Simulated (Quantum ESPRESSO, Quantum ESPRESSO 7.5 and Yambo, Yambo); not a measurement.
## Excitons of AlAs (F-43m): kernels and approximations

Wanted: excitons and ε₂ of AlAs (F-43m), with cost.

Method: PBE and many-body steps on it, plane waves, in Quantum ESPRESSO 7.5 and Yambo 5.3.0.

## Step 1: The starting structure

The structure is cubic, space group F-43m (No. 216). Conventional cell: a = 5.661 Å, b = 5.661 Å, c = 5.661 Å, α = 90.00°, β = 90.00°, γ = 90.00°. Nearest to Al lie 4 As at 2.45 Å. Nearest to As lie 4 Al at 2.45 Å. Farther neighbours are not listed.

Coordinates:

```cif
data_structure
_symmetry_space_group_name_H-M 'F-43m'
_symmetry_Int_Tables_number 216
_cell_length_a 5.6608
_cell_length_b 5.6608
_cell_length_c 5.6608
_cell_angle_alpha 90.000
_cell_angle_beta 90.000
_cell_angle_gamma 90.000
_cell_volume 181.40
loop_
_atom_site_label
_atom_site_type_symbol
_atom_site_symmetry_multiplicity
_atom_site_Wyckoff_symbol
_atom_site_fract_x
_atom_site_fract_y
_atom_site_fract_z
_atom_site_occupancy
Al1 Al 4 a 0.00000 0.00000 0.00000 1
As1 As 4 d 0.25000 0.25000 0.75000 1
```

The cell and positions come from the Crystallography Open Database and are kept as given unless a step says otherwise.

## Step 2: Empty states on the mesh, 4×4×4 mesh, 202 bands

This step: Quantum ESPRESSO 7.5; DFT, PBE, plane waves, norm-conserving pseudopotentials.

The sums over transitions need many empty states on a uniform mesh; this step solves for them.

pw.in reads:

```
&control
  calculation = 'nscf'
  prefix = 'x'
  outdir = 'o'
  pseudo_dir = 'pseudo'
/
&system
  ibrav = 0
  nat = 2
  ntyp = 2
  ecutwfc = 100.0
  nbnd = 202
  force_symmorphic = .true.
/
&electrons
  conv_thr = 1e-9
  electron_maxstep = 80
  diago_full_acc = .true.
  diago_thr_init = 5e-6
/
ATOMIC_SPECIES
  Al 26.982 Al.upf
  As 74.922 As.upf
CELL_PARAMETERS angstrom
  0.0000000000 2.8304000000 2.8304000000
  2.8304000000 0.0000000000 2.8304000000
  2.8304000000 2.8304000000 -0.0000000000
ATOMIC_POSITIONS crystal
  Al 0.0000000000 0.0000000000 0.0000000000
  As 0.2500000000 0.2500000000 0.2500000000
K_POINTS automatic
  4 4 4 0 0 0
```

Launch:

```
$ OMP_NUM_THREADS=1 mpirun -n 4 pw.x -nk 4 -in pw.in > pw.out
```

Output:

```text
Program PWSCF v.7.5 starts

     This program is part of the open-source Quantum ESPRESSO suite
     for quantum simulation of materials; please cite
         "P. Giannozzi et al., J. Phys.:Condens. Matter 21 395502 (2009);
         "P. Giannozzi et al., J. Phys.:Condens. Matter 29 465901 (2017);
         "P. Giannozzi et al., J. Chem. Phys. 152 154105 (2020);
     in publications or presentations arising from this work. More details at

     Atomic positions and unit cell read from directory:
     o/x.save/

     Message from routine setup:
[...]
-176.9881-120.3709-120.3709-120.3709 -27.3874 -27.3868 -27.3868 -27.3770
[...]
67.3176  69.4646  69.4646  69.7698  70.2946  70.2946  71.7273  72.7774
     [... 14 further rows ...]
   143.7497 144.1699 144.1699 145.6074 145.7391 145.7391 148.0512 148.3575
   148.3575 148.4314

          k = 0.3536 0.0000 0.0000 (  5105 PWs)   bands (ev):

     [... further k-points ...]

     highest occupied, lowest unoccupied level (ev):     6.9991    8.4373

     XML data file, pseudopotentials, collected wavefunctions

=------------------------------------------------------------------------------=
   JOB DONE.
=------------------------------------------------------------------------------=
```

Elapsed: 18 s, on 4 MPI ranks of Arm Neoverse V2, shared host; peak memory 0.56 GiB.

Numbers from this step:

```yaml
gap: 1.438 eV
k_of_the_valence_top: 0, 0, 0
k_of_the_conduction_bottom: 0, -0.5, -0.5
least_direct_gap: 2.050 eV
k_points_computed: 8
lowest_point_of_the_top_converged_band_above_the_valence_top: 137.5278 eV
```

On this mesh the gap is 1.438 eV.

The density comes from a self-consistent run that is not shown.

## Step 3: Conversion and set-up

This step: Yambo 5.3.0; conversion and set-up on PBE, plane waves, norm-conserving pseudopotentials.

The states are converted to the many-body program's format and the q mesh is built.

Launch:

```
$ (cd o/x.save; p2y > p2y.log; mv SAVE ../..); yambo > setup.log
```

Output:

```text
 Yambo, version 5.3.0

 [02] CORE Variables Setup
 =========================

  [02.01] Unit cells
  ==================

  Cell kind             :  FCC
  Atoms in the cell     :  Al  As
  number of Al atoms    :  1
  number of As atoms    :  1

  List of atomic masses
  Mass of Al    :  26.98200
  Mass of As    :  74.92200

  List of atomic coordinates    : [cc]
  Al1       :  0.000000  0.000000  0.000000  order 1
  As1       :  2.674340  2.674340  2.674340  order 2

  Alat factors          :  5.348681  5.348681  5.348681 [a.u.]
  Direct lattice volume :  306.0343 [a.u.]
[...]
==========================================

 IBZ Q-points                                      :   8
 BZ  Q-points                                      :   64

 K/Q-points units:
 rlu = crystal or reduced units; cc = cartesian coordinates; iku = interal k-units

 Q [1]          [rlu]:  0.000000  0.000000  0.000000
 Q [2]          [rlu]:  0.81056E-17  0.81056E-17  0.25000
 Q [3]          [rlu]: -0.16211E-16 -0.16211E-16 -0.50000
[...]
Q [7]          [rlu]:  0.19445E-16 -0.50000     -0.50000
 Q [8]          [rlu]:  0.250000 -0.500000 -0.250000

  [03.01] X indexes
  =================

   [03.01.01] Sigma indexes
   ========================

 [06] Game Over & Game summary
```

## Step 4: Screening and self-energy, 4×4×4 mesh, 202 bands, screening to 210.9 eV

Now the one-shot GW correction: screening in the RPA, then the self-energy of the levels asked for.

This step: G0W0 on PBE, plane waves, norm-conserving pseudopotentials.

gw1.in reads:

```
HF_and_locXC
gw0
dyson
ppa
em1d
rim_cut
RandQpts= 1000000
RandGvec= 1 RL
EXXRLvcs= 100 Ry
VXCRLvcs= 400 Ry
Chimod= "HARTREE"
% BndsRnXp
 1 | 202 |
%
NGsBlkXp= 15.5 Ry
% LongDrXp
 1 | 1 | 1 |
%
% GbndRnge
 1 | 202 |
%
DysSolver= "n"
ExtendOut
PPAPntXp= 27.21138 eV
% QPkrange
 1 | 8 | 11 | 17 |
%
```

Launch:

```
$ OMP_NUM_THREADS=1 mpirun -n 4 yambo -F gw1.in -J gw1 -C gw1 > gw1.log
```

Output:

```text
 Yambo, version 5.3.0

 [02] CORE Variables Setup
 =========================

  [... cell, symmetries and grids as in the set-up ...]

  [02.05] Energies & Occupations
  ==============================

  [X] === General ===
  [X] Electronic Temperature                        :  0.000000  0.000000 [eV K]
  [X] Bosonic    Temperature                        :  0.000000  0.000000 [eV K]
  [X] Finite Temperature mode                       : no
  [X] El. density                                   :  0.57332E+24 [cm-3]
[...]
Sx RL components                                 :   5161

   QP @ state[ 1 ] K range                          :   1   8
   QP @ state[ 1 ] b range                          :  11  17
   GF energies kind                                 : Perdew, Burke & Ernzerhof(X)+Perdew, Burke & Ernzerhof(C)
   GF WF`s kind                                     : Perdew, Burke & Ernzerhof(X)+Perdew, Burke & Ernzerhof(C)
   Xs energies kind                                 : Perdew, Burke & Ernzerhof(X)+Perdew, Burke & Ernzerhof(C)
   Xs WF`s kind                                     : Perdew, Burke & Ernzerhof(X)+Perdew, Burke & Ernzerhof(C)

 [11] Game Over & Game summary
```

Numbers from this step:

```
G0W0 gap on the mesh                         : 2.033 eV
starting gap on the mesh                     : 1.438 eV
k of the valence top                         : 0, 0, 0
k of the conduction bottom                   : 0, -0.5, -0.5
least direct G0W0 gap on the computed points : 2.842 eV
```

The gap on the mesh goes from 1.44 eV to 2.03 eV, a correction of +0.59 eV.

The gap opens by 0.595 eV; the next steps shift the empty bands rigidly by 0.792 eV, the correction at the start's least direct gap.

## Step 5: Excitons

Optical absorption needs the electron-hole interaction, solved here in a basis of vertical transitions on the mesh.

This step: Bethe-Salpeter equation on PBE with a scissors shift, plane waves, norm-conserving pseudopotentials.

bse3.in reads:

```
optics
bss
bse
em1s
dipoles
rim_cut
RandQpts= 1000000
RandGvec= 1 RL
Chimod= "HARTREE"
BSKmod= "SEX"
BSEmod= "resonant"
BSSmod= "d"
BSENGexx= 30 Ry
BSENGBlk= 6 Ry
% BSEQptR
 1 | 1 |
%
% BSEBands
 11 | 17 |
%
% BEnRange
 0 | 8 | eV
%
% BDmRange
 0.1 | 0.1 | eV
%
BEnSteps= 161
% BLongDir
 1 | 0 | 0 |
%
% BndsRnXs
 1 | 100 |
%
NGsBlkXs= 6 Ry
% LongDrXs
 1 | 1 | 1 |
%
% KfnQP_E
 0.792 | 1.0 | 1.0 |
%
WRbsWF
```

Launch:

```
$ OMP_NUM_THREADS=1 mpirun -n 4 yambo -F bse3.in -J bse3 -C bse3 > bse3.log
```

Output:

```text
 Yambo, version 5.3.0

 [02] CORE Variables Setup
 =========================

  [... cell, symmetries and grids as in the set-up ...]

  [02.05] Energies & Occupations
  ==============================

  [X] === General ===
  [X] Electronic Temperature                        :  0.000000  0.000000 [eV K]
  [X] Bosonic    Temperature                        :  0.000000  0.000000 [eV K]
  [X] Finite Temperature mode                       : no
  [X] El. density                                   :  0.57332E+24 [cm-3]
  [X] Fermi Level                                   :  6.999082 [eV]

  [X] === Gaps and Widths ===
  [X] Conduction Band Min                           :  1.438227 [eV]
  [X] Valence Band Max                              :  0.000000 [eV]
  [X] Filled Bands                                  :  13
  [X] Empty Bands                                   :   14  202
  [X] Direct Gap                                    :  2.050208 [eV]
  [X] Direct Gap localized at k                     :  1
  [X] Indirect Gap                                  :  1.438227 [eV]
  [X] Indirect Gap between kpts                     :   1   7
  [X] Last valence band width                       :  2.822586 [eV]
  [X] 1st conduction band width                     :  2.893526 [eV]

 [03] Transferred momenta grid and indexing
 ==========================================

 [BZ sampling] Q-grid is User defined and/or read from the database

 IBZ Q-points                                      :   8
 BZ  Q-points                                      :   64

 K/Q-points units:
 rlu = crystal or reduced units; cc = cartesian coordinates; iku = interal k-units

 Q [1]          [rlu]:  0.000000  0.000000  0.000000
 Q [2]          [rlu]:  0.81056E-17  0.81056E-17  0.25000
 Q [3]          [rlu]: -0.16211E-16 -0.16211E-16 -0.50000
 Q [4]          [rlu]: -0.97223E-17  0.25000      0.25000
 Q [5]          [rlu]:  0.15221E-16  0.25000      0.50000
 Q [6]          [rlu]: -0.71722E-16  0.25000     -0.25000
 Q [7]          [rlu]:  0.19445E-16 -0.50000     -0.50000
 Q [8]          [rlu]:  0.250000 -0.500000 -0.250000

  [03.01] X + BSE indexes
  =======================

   [03.01.01] Sigma indexes
   ========================

 [04] Coloumb potential Random Integration (RIM)
 ===============================================

  [04.01] RIM initialization
  ==========================

  * Diagonal components only detected *

  8 x (sBL volume)        :  0.101316 [a.u.]
  sBZ random points       :  1000000
  Points outside the sBZ  :   7968281
  RL volume               :  0.810531 [a.u.]
  Integrated volume       :  0.813757 [a.u.]

  [04.02] RIM integrals
  =====================

  Gamma point sphere radius             :  0.084562 [a.u.]
  Points outside the sphere             :   800476
  [Int_sBZ(q=0) 1/q^2]*(Vol_sBZ)^(-1/3) =:  7.776341
                                 should be <:  7.795600

  Summary of Coulomb integrals for non-metallic bands |Q|[au] RIM/Bare

  Q [1] 0.100000E-4 0.997530 * Q [2] 0.254334 1.068862
  Q [4] 0.293679 1.067204 * Q [6] 0.415325 1.029264
  Q [5] 0.487012 1.022872 * Q [3] 0.508667 1.020326
  Q [7] 0.587358 1.017560 * Q [8] 0.656687 1.014592

 [05] External/Internal QP corrections
 =====================================

 [QP_apply] Action to be applied: USER defined scissor

  [05.01]  QP corrections report
  ==============================

  [K+QP] === General ===
  [K+QP] Electronic Temperature                     :  0.000000  0.000000 [eV K]
  [K+QP] Bosonic    Temperature                     :  0.000000  0.000000 [eV K]
  [K+QP] Finite Temperature mode                    : no
  [K+QP] El. density                                :  0.57332E+24 [cm-3]
  [K+QP] Fermi Level                                :  0.000000 [eV]

  [K+QP] === Gaps and Widths ===
  [K+QP] Conduction Band Min                        :  2.230227 [eV]
  [K+QP] Valence Band Max                           :  0.000000 [eV]
  [K+QP] Filled Bands                               :  13
  [K+QP] Empty Bands                                :   14  202
  [K+QP] Direct Gap                                 :  2.842208 [eV]
  [K+QP] Direct Gap localized at k                  :  1
  [K+QP] Indirect Gap                               :  2.230227 [eV]
  [K+QP] Indirect Gap between kpts                  :   1   7
  [K+QP] Last valence band width                    :  2.822586 [eV]
  [K+QP] 1st conduction band width                  :  2.893526 [eV]

  [coarse-grid] Minimum Bare Gap        [ev]:  1.438227
  [coarse-grid] Minimum Gap Correction  [ev]:  0.792000

  Eqp @ K [1]
  -183.9871 -127.3699 -127.3699 -127.3699  -34.3868  -34.3868  -34.3868  -34.3762
   -34.376      -11.870     -0.13592E-09 -0.95241E-10   0.0000       2.8422       5.0838       5.0838
    5.08383   9.67874   9.83606   9.83606  12.24651  12.24651  12.24651  15.71181
   24.57783  24.57783  24.57783  26.49389  26.49389  26.85581  26.85581  26.85581
  Eqp @ K [2]
  -183.9871 -127.3700 -127.3700 -127.3700  -34.3866  -34.3863  -34.3863  -34.3762
  -34.37616 -11.29319  -3.38432  -0.47894  -0.47894   3.40849   5.70782   5.70782
[...]
Eqp @ K [3]
[...]
Eqp @ K [4]
[...]
Eqp @ K [5]
[...]
[... 2 further k-points ...]
  Eqp @ K [8]
[...]
-34.37571  -9.87229  -5.08388  -3.17551  -2.82259   5.12375   6.43778   6.49818
    6.86126  11.39827  13.16826  13.39192  14.80069  17.09245  17.84982  18.60436
   19.00458  19.83715  20.86960  21.03752  22.37407  23.88019  25.09532  27.30266

 [06] Dipoles
 ============

  [06.01] Setup: observables and procedures
  =========================================

  [WARNING] [r,Vnl^pseudo] included in position and velocity dipoles.

  [WARNING] In case H contains other non local terms, these are neglected

 [07] Static Dielectric Matrix
 =============================

 [WR./bse3//ndb.em1s]------------------------------------------------------------
  Brillouin Zone Q/K grids (IBZ/BZ)                :    8   64    8   64
  RL vectors                                       :   6183 [WF]
  Coulomb cutoff potential                         : none
  Electronic Temperature                           :  0.000000 [K]
  Bosonic    Temperature                           :  0.000000 [K]
  Static diel. fun.  energies                      : Perdew, Burke & Ernzerhof(X)+Perdew, Burke & Ernzerhof(C)
  wavefunctions                                    : Perdew, Burke & Ernzerhof(X)+Perdew, Burke & Ernzerhof(C)
  Global Gauge                                     : length
  X matrix size                                    :   89
  X band range                                     :    1  100
  X e/h energy range                               : -1.000000 -1.000000 [eV]
  X Time ordering                                  : T
  X Hxc Kernel                                     : HARTREE
  X Drude frequency                                :  0.000000  0.000000
  X poles                                          :  100.0000 [o/o]
  RL vectors in the sum                            :   6183
  [r,Vnl] included                                 : yes
  Field direction                                  :  0.577350E-5  0.577350E-5  0.577350E-5
  BZ energy Double Grid                            : no
  BZ energy DbGd points                            : 0
  BZ Q point size factor                           : -1.000000
  X Optical Averaged directions                    : none

 [08] Bethe Salpeter Equation driver
 ===================================

  [08.01] Bethe Salpeter Equation @q1
  ===================================

   [08.01.01] Transition pre-analysis @q1
   ======================================

   [08.01.02] Transition Groups build-up @q1
   =========================================

   [BSK] Transition groups (total):  16
   [BSK] Size (resonant):   768
   [BSK]         (total):   768
   [BSK] N. of matrices :  1

   [08.01.03] Loading Dipoles @q1
   ==============================

   [08.01.04] Independent Particles properties @q1
   ===============================================

   ==========================================================

   [BSE] Exchange components :   893
   [BSE] Correlation components :    89   387

    [08.01.05.01] Screened interaction header I/O
    =============================================

    [08.01.05.02] Main kernel loop
    ==============================

    [08.01.05.03] Wave-Function Phases
    ==================================

    [BSE] WF phases found       :  50.66964 [o/o]

   [08.01.06] BSE solver(s) @q1
   ============================

   [08.01.07] Diago Solver @q1
   ===========================

 [11] Game Over & Game summary
```

This step gave:

```yaml
transitions_in_the_window: 768
direct_gap_of_the_transition_levels: 2.842 eV
lowest_state: 2.665 eV
first_strong_exciton_over_a_fiftieth_of_the_strongest_listed: 2.665 eV
binding_of_the_lowest_state_below_the_direct_gap: 0.1773 eV
coulomb_term_of_one_mesh_cell: 0.2006 eV
```

The binding is 0.88 times the screened Coulomb term of one mesh cell (0.20 eV), so it is not shown settled.

The lowest state lies at 2.665 eV, 0.177 eV under the direct gap.

Lines within 3 meV are set at the lowest of them, and the highest group, which the list may cut short, is left out. Exciton lines, with heights relative to the strongest:

```tsv
position (eV)	lines merged	strength, relative
2.665	3	37
3.506	3	100
3.546	3	0.0
3.563	2	0.0
3.721	3	12
3.734	6	0.1
```

The ε₂ has structure finer than the step of the table below, so its rows give means over 0.25 eV, whole bins alone (the curve runs from 0 to 8 eV). Peaks (eV: height): BSE 2.650: 34.0, 3.500: 93.6, 4.750: 48.6, 6.050: 17.3; no electron-hole interaction 2.850: 19.7, 3.850: 57.5, 5.000: 74.3, 6.200: 24.5.

Field along x; broadening 0.1 eV; transition window only. Limits: finite bands, cutoff and mesh; no spin-orbit coupling; coarse k mesh; exciton not shown settled in the k mesh. The ε₂ by photon energy; means over each step:

```tsv
photon energy (eV)	BSE	no electron-hole interaction
0.25	0.213	0.156
0.50	0.251	0.179
0.75	0.301	0.208
1.00	0.368	0.245
1.25	0.464	0.296
1.50	0.612	0.367
1.75	0.861	0.474
2.00	1.37	0.658
2.25	2.83	1.04
2.50	12.8	2.36
2.75	21.7	11.6
3.00	7.47	8.47
3.25	17.0	3.92
3.50	67.3	8.67
3.75	26.0	40.3
4.00	10.6	31.2
4.25	18.9	10.9
4.50	33.4	14.2
4.75	39.6	28.9
5.00	14.2	62.7
5.25	4.85	27.6
5.50	3.40	7.51
5.75	7.14	7.12
6.00	14.0	13.7
6.25	6.20	20.0
6.50	2.33	5.97
6.75	1.58	2.38
7.00	1.23	1.69
7.25	1.47	1.40
7.50	3.05	3.26
7.75	1.39	2.62
```

(Part 1 of 3 ends here.)

[Paths, hosts, dates, memory and timing lines, banners, echoed tables and standing remarks are left out of the program output.]

[Logs are printed without paths, hosts, clocks, repeated set-up lines and the standing remarks that a program may print on its own settings, such as how far it seeks lower states.]

[Runs of the session that timed out or met a known fault of the program may be left out.]

[Hosts, paths, dates, database ids (printed as entryN), source tags and the programs' standing remarks are cut or masked in the printed files.]
